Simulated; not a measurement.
# Calculated records

**La3AlN (Pm-3m): the cell at rest**

It takes space group Pm-3m (No. 221, cubic). The conventional cell has a = 5.027 Å, b = 5.027 Å, c = 5.027 Å, α = 90.00°, β = 90.00°, γ = 90.00°. La has 2 N at 2.51 Å nearest. Nearest to Al lie 12 La at 3.55 Å. Nearest to N lie 6 La at 2.51 Å. Farther neighbours and most contacts between anions are not listed.

```yaml
method: DFT PBEsol, scalar-relativistic, plane waves, PAW; PAW set soft_1
program: unnamed code
settings_of_one_run: cutoff 420 eV, 8×8×8 k-mesh, Methfessel-Paxton occupations, smearing width 0.2 eV, PAW set soft 1
cost: 3 runs, 26 s in all on 4 threads of Arm Neoverse V1, shared host (the runs of this entry)
notes: This run has no spin polarisation although its electron count is odd. Spin-orbit coupling is left out, which can matter for the heavy elements here. The PAW files were made for PBE and serve the other functionals too.
space_group_after_relaxation_within_0p01_a: Pm-3m
lattice_constant_a: 5.027 Å
lattice_constant_b: 5.027 Å
lattice_constant_c: 5.027 Å
volume_per_atom: 25.4 Å³
```

The forces vanish by symmetry and the pressure is 0.000 GPa, within the tolerances set. The cell now holds 25.41 Å³/atom. The relaxation keeps the symmetry of its start, so it says nothing on stability against lower symmetry.

[Logs are printed without paths, hosts, clocks, repeated set-up lines and the standing remarks that a program may print on its own settings, such as how far it seeks lower states.]

[Hosts, paths, dates, database ids (printed as entryN), source tags and the programs' standing remarks are cut or masked in the printed files.]
